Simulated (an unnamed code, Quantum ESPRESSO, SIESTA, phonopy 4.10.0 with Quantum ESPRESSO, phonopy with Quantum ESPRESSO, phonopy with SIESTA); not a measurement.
# Tc (P6_3/mmc): phonons from several programs

Wanted: supercells of Tc (P6_3/mmc) of one size, with several sources of forces.

Calculated with Quantum ESPRESSO 7.5; DFT LDA, plane waves, GBRV ultrasoft pseudopotentials (first level).

## Step 1: The structure

It takes space group P6_3/mmc (No. 194, hexagonal). The conventional cell has a = 2.740 Å, b = 2.740 Å, c = 4.398 Å, α = 90.00°, β = 90.00°, γ = 120.00°. Nearest to Tc lie 12 Tc at 2.71 to 2.74 Å.

## Step 2: A first look

A cheap run with smearing and empty bands tells whether the crystal has a gap, which sets the smearing width and the k meshes later on.

This step: DFT LDA, scalar-relativistic, plane waves, PAW (unnamed code).

input.yaml reads:

```yaml
crystal:
  lattice:
    - [2.74, 0.0, 0.0]
    - [-1.37, 2.3729096064, 0.0]
    - [0.0, 0.0, 4.398]
  atoms:
    - { symbol: Tc, position: [0.3333333333, 0.6666666667, 0.25] }
    - { symbol: Tc, position: [0.6666666667, 0.3333333333, 0.75] }
kpoints:
  mp_grid: { grid: [9, 9, 4] }
hamiltonian:
  xc: lda
scf:
  occupations: { method: gaussian, width: 0.1 }
output:
  forces: true
  stress: true
  eigenvalues: true
```

Launch:

```console
$ dft run input.yaml --threads 4 --pin off --max-ram 9216MiB --backend cpu --events-out ev --progress --plain --runs-dir out
```

Numbers of over 12 decimals in the logs are rounded to 6 here.

Output:

```text
Engine: dft, x86_64-unknown-linux-gnu
Pseudopotentials: kind: paw
Pseudopotential: Tc, paw, valence charge 15, recommended cutoff 500 eV (normal), Tc.paw
Functional definition: SPW92
  exchange = slater_x
  correlation = pw_c
Crystal: 2 atoms, lattice volume = 28.595 Å³
Basis set: ecut = 500 eV, 713 PW (Γ)
Bands: 19, of which v1, the nominal top of the filled ones, is band 15 counted from 1 (14 counted from 0)
Symmetry: 24 space group operations
Space group: P63/mmc (ITA 194), of the structure as read, at distance tolerance 3.1e-5 Å
k-points: 36 of 324
Non-local potential: Tc, projectors of the file, l = 0: 3, l = 1: 3, l = 2: 2, l = 3: 2
PAW form: soft (Blöchl's): semilocal exchange-correlation on the pseudo side does not see the compensation charge
PAW frozen core: Tc, regenerated for the run's functional, and the local potential with it (the file was generated under x = pbe(κ = 0.804, μ = 0.219515), c = pbe(β = 0.066725))
[...]
E_ewald      = -3855.226960
  E_core_change = 1.023442  (= ΣΔE_core)
  E_smearing   = -0.014677  (= −TS)
  E_closure    = 0.000000  (closes the sum)
  Σ components = -10562.514990   (vs F -10562.514990, Δ=0.00e0)
--- Forces (eV/Å), atoms counted from 1 ---
  atom   1  Tc    -0.00000000     0.00000000     0.00000000
  atom   2  Tc    -0.00000000    -0.00000000     0.00000000
  max |Σ_I F_I| component: 2.78e-17 eV/Å
--- Stress (GPa, compression-positive) ---
      -10.449208      -0.000000       0.000000
        0.000000     -10.449208       0.000000
        0.000000       0.000000     -14.651855
  P = ⅓ Tr σ = -11.8501 GPa (-118.501 kbar)
--- Band table (eV; the first three rows and the last of 36) ---
  k-point 0: bands = [... 11 lower, 20.5224, 20.5884, 21.2422, 21.2422, 21.9676, 21.9676, 23.7765, 24.6420]
  k-point 1: bands = [... 11 lower, 20.3145, 20.3145, 20.8923, 20.8923, 22.1197, 22.7311, 22.7311, 24.6120]
  k-point 2: bands = [... 11 lower, 20.1995, 20.3932, 20.3932, 20.3932, 20.3932, 23.9627, 23.9627, 23.9627]
  k-point 35: bands = [... 11 lower, 18.8137, 20.3160, 20.3160, 21.9833, 21.9833, 24.7149, 24.7149, 31.4487]
[key lines of the parts left out:]
SCF converged after 6 iterations
Free energy (F): -10562.514990 eV
Fermi energy:    22.085637 eV
```

Run time: 1.2 s. Hardware: 4 threads of Intel Xeon at 2.70GHz, shared host; peak memory 0.32 GiB; 1.4 s of CPU time.

Numbers from this step:

```yaml
pressure: -11.85 GPa
volume_per_atom: 14.30 Å³
gap_on_the_k_mesh: 0 eV
```

No gap opens on this mesh, so smearing is kept; the start stands at -12 GPa.

## Step 3: The level's own cell, Quantum ESPRESSO LDA

A level has its own equilibrium cell, which is sought here; levels that aren't relaxed below take the first one's cell. Plane waves with GBRV ultrasoft potentials: the basis doesn't move with the atoms and converges with the cutoff.

This step: DFT LDA, plane waves, GBRV ultrasoft pseudopotentials (Quantum ESPRESSO 7.5).

relax.py reads:

```python
import os
import numpy as np
from ase.io import read, write
from ase.calculators.espresso import Espresso, EspressoProfile
from ase.constraints import FixSymmetry
from ase.optimize import BFGS
from ase.filters import FrechetCellFilter

def calculator(label):
    return Espresso(profile=EspressoProfile(command='mpirun -n 4 pw.x -nk 4', pseudo_dir=os.path.abspath('pseudo')), directory=label,
                    pseudopotentials={'Tc': 'Tc.upf'}, kpts=(18, 18, 10),
                    input_data=dict(ecutwfc=54.0, ecutrho=324.0, occupations='smearing', smearing='fd', degauss=0.00735, conv_thr=1e-10,
                                    mixing_beta=0.7, electron_maxstep=200, tprnfor=True, tstress=True, disk_io='none'))

atoms = read('POSCAR')
atoms.set_constraint(FixSymmetry(atoms, symprec=1e-3))
atoms.calc = calculator('relax')
opt = BFGS(FrechetCellFilter(atoms), trajectory='relax.traj')
if not opt.run(fmax=0.002, steps=80):
    raise RuntimeError('relaxation not converged')
print('cell', atoms.cell.cellpar().round(4), 'volume per atom', round(atoms.get_volume() / len(atoms), 4))
```

POSCAR reads:

```
Tc
 1.0000000000000000
     2.7400000000000002    0.0000000000000000    0.0000000000000000
    -1.3700000000000001    2.3729096063999999    0.0000000000000000
     0.0000000000000000    0.0000000000000000    4.3979999999999997
 Tc 
   2
Direct
  0.3333333333000000  0.6666666667000000  0.2500000000000000
  0.6666666667000000  0.3333333333000000  0.7500000000000000
```

Launch:

```console
$ python relax.py
```

Output:

```text
[clock times left out]
Step          Energy          fmax
BFGS:    0    -4745.725832        1.215978
BFGS:    1    -4745.760087        0.534471
BFGS:    2    -4745.765503        0.048912
BFGS:    3    -4745.765647        0.033361
BFGS:    4    -4745.765737        0.024093
BFGS:    5    -4745.765748        0.006906
BFGS:    6    -4745.765736        0.000821
cell [  2.7089   2.7089   4.3271  90.      90.     120.    ] volume per atom 13.7496
```

Relaxation path:

```
step  energy less that of the first step (eV)  volume (Å³)
   1                                   0.0000        28.59
   2                                  -0.0343        27.93
   3                                  -0.0397        27.47
   4                                  -0.0398        27.49
   5                                  -0.0399        27.51
   6                                  -0.0399        27.50
   7                                  -0.0399        27.50
```

```csv
"conventional cell, symmetrised",before,after,change
a (Å),2.740,2.709,-1.1 %
b (Å),2.740,2.709,-1.1 %
c (Å),4.398,4.327,-1.6 %
volume (Å³/atom),14.30,13.75,-3.8 %
```

The relaxed structure:

```cif
data_structure
_symmetry_space_group_name_H-M 'P 1'
_symmetry_Int_Tables_number 1
_cell_length_a 2.7089
_cell_length_b 2.7089
_cell_length_c 4.3271
_cell_angle_alpha 90.000
_cell_angle_beta 90.000
_cell_angle_gamma 120.000
_cell_volume 27.50
loop_
_atom_site_label
_atom_site_type_symbol
_atom_site_fract_x
_atom_site_fract_y
_atom_site_fract_z
_atom_site_occupancy
Tc1 Tc 0.33333 0.66667 0.25000 1
Tc2 Tc 0.66667 0.33333 0.75000 1
```

Numbers from this step:

```
volume per atom : 13.75 Å³
```

The cutoff is raised for this step, since the stress converges more slowly than the forces and a low one would shrink the cell.

## Step 4: Forces on displaced supercells, Quantum ESPRESSO LDA (own cell)

Moving one atom of a 2×2×2 supercell by 0.02 Å and reading all forces gives a row of force constants; symmetry keeps the number of cells small.

forces.py reads:

```python
import os
import numpy as np
from ase.io import read, write
from ase.calculators.espresso import Espresso, EspressoProfile
from glob import glob

def calculator(label):
    return Espresso(profile=EspressoProfile(command='mpirun -n 4 pw.x -nk 4', pseudo_dir=os.path.abspath('pseudo')), directory=label,
                    pseudopotentials={'Tc': 'Tc.upf'}, kpts=(8, 8, 4),
                    input_data=dict(ecutwfc=40.0, ecutrho=240.0, occupations='smearing', smearing='fd', degauss=0.00735, conv_thr=1e-10,
                                    mixing_beta=0.7, electron_maxstep=200, tprnfor=True, tstress=False, disk_io='none'))

forces = []
for name in sorted(glob('POSCAR-*')):
    atoms = read(name, format='vasp')
    atoms.calc = calculator(name.replace('POSCAR', 'disp'))
    forces.append(atoms.get_forces())
    print(name, 'energy', round(atoms.get_potential_energy(), 6), 'eV  largest force', round(float(abs(forces[-1]).max()), 5), 'eV/A', flush=True)
np.save('forces.npy', np.array(forces))
```

POSCAR reads:

```
Tc
 1.0000000000000000
     2.7089184281867631    0.0000000000000000    0.0000000000000000
    -1.3544592140933813    2.3459921755895485    0.0000000000000000
     0.0000000000000000    0.0000000000000000    4.3270910999999987
 Tc 
   2
Direct
  0.3333333333333333  0.6666666666666666  0.2500000000000000
  0.6666666666666666  0.3333333333333333  0.7500000000000000
```

displace.py reads:

```python
import phonopy
from ase.io import read
from phonopy.structure.atoms import PhonopyAtoms
from phonopy.interface.calculator import write_supercells_with_displacements

atoms = read('POSCAR')  # phonopy holds no masses for these elements
cell = PhonopyAtoms(symbols=atoms.get_chemical_symbols(), cell=atoms.cell[:], scaled_positions=atoms.get_scaled_positions(), masses=atoms.get_masses())
ph = phonopy.Phonopy(cell, supercell_matrix=[2, 2, 2], primitive_matrix='P')
ph.generate_displacements(distance=0.02)
write_supercells_with_displacements('vasp', ph.supercell, ph.supercells_with_displacements)
ph.save('phonopy_disp.yaml')
print(len(ph.supercells_with_displacements), 'displaced supercells of', len(ph.supercell), 'atoms')
```

Launch:

```console
$ python displace.py
$ python forces.py
```

Output:

```text
POSCAR-001 energy -37965.878948 eV  largest force 0.15902 eV/A
```

The largest force component is 0.16 eV/Å. The forces are taken at 40 Ry, well under the cutoff of the relaxation, so they carry a larger basis error.

## Step 5: From forces to phonons, Quantum ESPRESSO LDA (own cell)

Forces over shifts give the constants, symmetry fills in the rest, and the drift of the forces is removed so that the acoustic modes vanish at Γ. Only wavevectors that fit the supercell are exact.

phonons.py reads:

```python
import numpy as np
import phonopy

ph = phonopy.load('phonopy_disp.yaml', produce_fc=False, is_nac=False)
f = np.load('forces.npy')
ph.forces = f - f.mean(axis=1, keepdims=True)
ph.produce_force_constants()
ph.symmetrize_force_constants()
ph.run_mesh([2, 2, 2], is_gamma_center=True)
for q, w, x in zip(ph.mesh.qpoints, ph.mesh.weights, ph.mesh.frequencies):
    print('q', np.round(q, 4), 'weight', w, 'THz', np.round(x, 3))
ph.run_mesh([15, 15, 15], is_gamma_center=True)
ph.run_thermal_properties(temperatures=[100, 300], cutoff_frequency=0.05)
for t, F, S, C in zip(*ph.thermal_properties.thermal_properties):
    print(f'T {t:.0f} K  F {F:.3f} kJ/mol  S {S:.3f} J/K/mol  Cv {C:.3f} J/K/mol')
```

Launch:

```console
$ python phonons.py
```

Output:

```text
q [0. 0. 0.] weight 1 THz [-0.    -0.     0.     3.397  4.225  4.225]
q [-0.5  0.   0. ] weight 3 THz [3.817 4.144 4.89  6.265 7.295 7.379]
q [ 0.   0.  -0.5] weight 1 THz [3.144 3.144 3.144 3.144 6.519 6.519]
q [-0.5  0.  -0.5] weight 3 THz [3.971 3.971 4.452 4.452 6.808 6.808]
T 100 K  F 5.385 kJ/mol  S 18.765 J/K/mol  Cv 31.538 J/K/mol
T 300 K  F -3.459 kJ/mol  S 64.189 J/K/mol  Cv 47.174 J/K/mol
```

Numbers from this step:

| Property | Result |
| --- | --- |
| share of modes beyond 3i cm⁻¹ on the dense interpolated mesh | 0 |
| lowest frequency on the path | 0 cm⁻¹ |
| highest optical zone-centre mode (no LO-TO term) | 140.9 cm⁻¹ |
| lowest optical zone-centre mode | 113.3 cm⁻¹ |
| lowest mode on the q mesh (acoustic ones at the zone centre apart) | 104.9 cm⁻¹ |

No LO-TO term; unit eigenvectors of the mass-weighted matrix. Modes at Γ:

| mode | frequency (cm⁻¹) |
| --- | --- |
| 1 | 0.0 |
| 2 | 0.0 |
| 3 | 0.0 |
| 4 | 113.3 |
| 5 | 140.9 |
| 6 | 140.9 |

Displacements in mode 4 (113.3 cm⁻¹), the largest set to 1:
```
Tc1  0.00  0.00 -1.00
Tc2  0.00  0.00  1.00
```

Displacements in mode 6 (140.9 cm⁻¹), the largest set to 1:
```
Tc1 -1.00  0.00  0.00
Tc2  1.00  0.00  0.00
```

Frequencies (cm⁻¹) at each irreducible wavevector; negative means imaginary. Frequencies by wavevector:

| q (fractions) | star | mode 1 | mode 2 | mode 3 | mode 4 | mode 5 | mode 6 |
| --- | --- | --- | --- | --- | --- | --- | --- |
| 0 0 0 | 1 | 0 | 0 | 0 | 113.3 | 140.9 | 140.9 |
| -0.5 0 0 | 3 | 127.3 | 138.2 | 163.1 | 209 | 243.3 | 246.1 |
| 0 0 -0.5 | 1 | 104.9 | 104.9 | 104.9 | 104.9 | 217.4 | 217.4 |
| -0.5 0 -0.5 | 3 | 132.5 | 132.5 | 148.5 | 148.5 | 227.1 | 227.1 |

Phonopy, no LO-TO term. Phonon branches along the path, in cm⁻¹:

```
    point  branch 1  branch 2  branch 3  branch 4  branch 5  branch 6
        Γ         0         0         0       113       141       141
  halfway        89        95       154       168       169       204
        M       127       138       163       209       243       246
  halfway       148       166       183       202       236       237
        K       181       181       207       213       213       218
  halfway       105       118       163       177       183       211
        Γ         0         0         0       113       141       141
  halfway        59        59       132       132       149       177
        A       105       105       105       105       217       217
  halfway       129       129       154       154       200       200
        L       132       132       148       148       227       227
  halfway       122       122       170       170       221       221
        H       114       114       194       194       208       208
  halfway       136       136       156       156       201       201
        A       105       105       105       105       217       217
jump to L       132       132       148       148       227       227
  halfway       121       141       158       180       236       237
        M       127       138       163       209       243       246
jump to H       114       114       194       194       208       208
  halfway       149       149       200       208       212       212
        K       181       181       207       213       213       218
```

The phonon branches as a text plot (rows in cm⁻¹):

```
    241 |      ****                                       ***
    231 |     **   **  **                 **             *
    220 |    *      **** *        **    **  **         **       *
    210 |     * ***  ** *         * **        *****   *     *****
    200 |      *   ** *  **      *    **           ***     * ***
    190 |   ***    ** ****                    **             *
    179 |  * *       *  *  *     *           *  *         *     *
    169 |        **** ** ** *               *    **            *
    159 |   *****         *     *                  *     ****
    149 |****     **   **  ***        ** ***        *    *
    138 |**     ***     **  *****    * ***         * *    *** *
    128 |      ***         *    **    *   ***    ** * *    **
    118 |***  **         *   **     **       ****    **  **  *
    108 |    **             *     ***                  **
     97 |    *            *       *
     87 |                 *
     77 |   *              *   * *
     67 |  *
     56 | *                 *
     46 |                       *
     36 |**                  *
     26 |                      *
     15 |*                   *
      5 |                     *
         Γ      M    K        Γ   A       L    H       A|L M|H  K
```

The lowest mode on the 2×2×2 mesh, acoustic ones at Γ apart, lies at 105 cm⁻¹.

## Step 6: Relaxing the cell, SIESTA LDA DZP

A level has its own equilibrium cell, which is sought here; levels that aren't relaxed below take the first one's cell. Strictly confined atomic orbitals (DZP) keep the basis small; forces then carry an error of the basis and a ripple from the real-space grid.

This step: DFT LDA, numerical atomic orbitals (DZP), PseudoDojo norm-conserving pseudopotentials converted to PSML (SIESTA 5.4.2).

relax.py reads:

```python
import os
import numpy as np
from ase.io import read, write
from ase.units import Rydberg
from ase.calculators.siesta import Siesta
from ase.calculators.siesta.parameters import Species
from ase.constraints import FixSymmetry
from ase.optimize import BFGS
from ase.filters import FrechetCellFilter

def calculator(label):
    return Siesta(label='siesta', directory=label, command='mpirun -n 4 siesta < PREFIX.fdf > PREFIX.out', xc='PW92', basis_set='DZP',
                  energy_shift=0.005 * Rydberg, mesh_cutoff=800 * Rydberg, spin='non-polarized', pseudo_path=os.path.abspath('pseudo'), symlink_pseudos=True,
                  species=[Species(symbol=e, basis_set='DZP', pseudopotential=e + '.psml') for e in ['Tc']],
                  fdf_arguments={'kgrid.MonkhorstPack': ['18 0 0 0.0', '0 18 0 0.0', '0 0 10 0.0'], 'SCF.DM.Tolerance': 1e-6, 'MaxSCFIterations': 200, 'SCF.MustConverge': True,
                                 'ElectronicTemperature': '0.1 eV', 'SCF.Mixer.Weight': 0.2, 'SCF.Mixer.History': 8, 'Diag.ParallelOverK': True,
                                 'Grid.CellSampling': ['0.5 0.5 0.0', '0.5 0.0 0.5', '0.0 0.5 0.5']})

atoms = read('POSCAR')
atoms.set_constraint(FixSymmetry(atoms, symprec=1e-3))
atoms.calc = calculator('relax')
opt = BFGS(FrechetCellFilter(atoms), trajectory='relax.traj')
if not opt.run(fmax=0.002, steps=80):
    raise RuntimeError('relaxation not converged')
print('cell', atoms.cell.cellpar().round(4), 'volume per atom', round(atoms.get_volume() / len(atoms), 4))
```

POSCAR is that of step 4.

Launch:

```console
$ python relax.py
```

Output:

```text
[clock times left out]
Step          Energy          fmax
BFGS:    0    -4620.811786        0.439203
BFGS:    1    -4620.816196        0.172507
BFGS:    2    -4620.816812        0.020717
BFGS:    3    -4620.816822        0.013577
BFGS:    4    -4620.816833        0.000151
cell [  2.7185   2.7185   4.3515  90.      90.     120.    ] volume per atom 13.9253
```

Step by step:

| step | energy less that of the first step (eV) | largest force (eV/Å) | volume (Å³) |
| --- | --- | --- | --- |
| 1 | 0.0000 | 0.0005 | 27.50 |
| 2 | -0.0044 | 0.0005 | 27.73 |
| 3 | -0.0050 | 0.0008 | 27.85 |
| 4 | -0.0050 | 0.0008 | 27.85 |
| 5 | -0.0050 | 0.0008 | 27.85 |

```csv
"conventional cell, symmetrised",before,after,change
a (Å),2.709,2.719,+0.4 %
b (Å),2.709,2.719,+0.4 %
c (Å),4.327,4.351,+0.6 %
volume (Å³/atom),13.75,13.93,+1.3 %
```

The relaxed structure:

```
Tc
1.0
     2.71853    0.00000    0.00000
    -1.35926    2.35431    0.00000
     0.00000    0.00000    4.35147
Tc
2
Direct
  0.33333 0.66667 0.25000
  0.66667 0.33333 0.75000
```

Numbers from this step:

* volume per atom: 13.93 Å³

Its volume is 1.3 % above that of the first level.

## Step 7: Displaced cells, SIESTA LDA DZP (own cell)

forces.py reads:

```python
import os
import numpy as np
from ase.io import read, write
from ase.units import Rydberg
from ase.calculators.siesta import Siesta
from ase.calculators.siesta.parameters import Species
from glob import glob

def calculator(label):
    return Siesta(label='siesta', directory=label, command='mpirun -n 4 siesta < PREFIX.fdf > PREFIX.out', xc='PW92', basis_set='DZP',
                  energy_shift=0.005 * Rydberg, mesh_cutoff=800 * Rydberg, spin='non-polarized', pseudo_path=os.path.abspath('pseudo'), symlink_pseudos=True,
                  species=[Species(symbol=e, basis_set='DZP', pseudopotential=e + '.psml') for e in ['Tc']],
                  fdf_arguments={'kgrid.MonkhorstPack': ['8 0 0 0.0', '0 8 0 0.0', '0 0 4 0.0'], 'SCF.DM.Tolerance': 1e-6, 'MaxSCFIterations': 200, 'SCF.MustConverge': True,
                                 'ElectronicTemperature': '0.1 eV', 'SCF.Mixer.Weight': 0.2, 'SCF.Mixer.History': 8, 'Diag.ParallelOverK': True,
                                 'Grid.CellSampling': ['0.5 0.5 0.0', '0.5 0.0 0.5', '0.0 0.5 0.5']})

forces = []
for name in sorted(glob('POSCAR-*')):
    atoms = read(name, format='vasp')
    atoms.calc = calculator(name.replace('POSCAR', 'disp'))
    forces.append(atoms.get_forces())
    print(name, 'energy', round(atoms.get_potential_energy(), 6), 'eV  largest force', round(float(abs(forces[-1]).max()), 5), 'eV/A', flush=True)
np.save('forces.npy', np.array(forces))
```

POSCAR reads:

```
Tc
 1.0000000000000000
     2.7185264443066357    0.0000000000000000    0.0000000000000000
    -1.3592632221533179    2.3543129616293283    0.0000000000000000
     0.0000000000000000    0.0000000000000000    4.3514690000000007
 Tc 
   2
Direct
  0.3333333333333334  0.6666666666666667  0.2500000000000000
  0.6666666666666666  0.3333333333333334  0.7499999999999999
```

displace.py is that of step 4.

Launch:

```console
$ python displace.py
$ python forces.py
```

Output:

```text
POSCAR-001 energy -36965.945383 eV  largest force 0.1882 eV/A
```

Worked out from the results:

- net force left over, by displaced cell: 6.60e-4 eV/Å

The largest force component is 0.19 eV/Å.

[end of part 1 of 2]

[Host names and launcher messages were left out of these logs when they were recorded.]

[Logs are printed without paths, hosts, clocks, repeated set-up lines and the standing remarks that a program may print on its own settings, such as how far it seeks lower states.]

[Hosts, paths, dates, database ids (printed as entryN), source tags and the programs' standing remarks are cut or masked in the printed files.]
